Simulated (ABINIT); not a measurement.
An input for ABINIT 10.8.3 (SrGaSiH (P3m1)):

```
acell 3*1.0 Angstrom
rprim 
  4.188100000006 -0.000000000001 0.000000000000
  -2.094050000002 3.627000993595 0.000000000000
  0.000000000000 0.000000000000 5.002500000000
ntypat 4
znucl 38 31 14 1
natom 4
typat 1 2 3 4
xred 
  0.000000000000 0.000000000000 0.000000000000
  0.666666666667 0.333333333333 0.549400000000
  0.333333333333 0.666666666667 0.444400000000
  0.666666666667 0.333333333333 0.903100000000
pp_dirpath "pseudos"
pseudos "Sr.upf, Ga.upf, Si.upf, H.upf"
ecut 45
ngkpt 3 3 2
nshiftk 1
shiftk 0 0 0
kptopt 1
chksymbreak 0
iscf -2
irdden 1
istwfk *1
nband 74
nbdbuf 6
tolwfr 1e-09
nstep 60
prtvol 0
indata_prefix "in"
outdata_prefix "out"
tmpdata_prefix "tmp"
```

```sh
OMP_NUM_THREADS=1 mpirun -n 8 abinit run.abi > log
```

Estimate wall time and host memory on 8 MPI ranks of Arm Neoverse V2, shared host.

It took 16 s; on shared hardware allow 8 s to 32 s. Peak host memory was 0.64 GiB.

[Paths, hosts, dates, memory and timing lines, banners, echoed tables and standing remarks are left out of the program output.]

[Logs are printed without paths, hosts, clocks, repeated set-up lines and the standing remarks that a program may print on its own settings, such as how far it seeks lower states.]

[Runs of the session that timed out or met a known fault of the program may be left out.]

[Hosts, paths, dates, database ids (printed as entryN), source tags and the programs' standing remarks are cut or masked in the printed files.]

[G0W0 gaps are taken among the corrected bands and points alone; a level outside them can change the order at an edge.]

[Where the unnamed code stands beside ABINIT at settings called matched, ABINIT's density can come from a denser mesh and the files from another edition; pairs whose starting gaps differed by over 0.03 eV were left out, so agreement reads better than it is.]
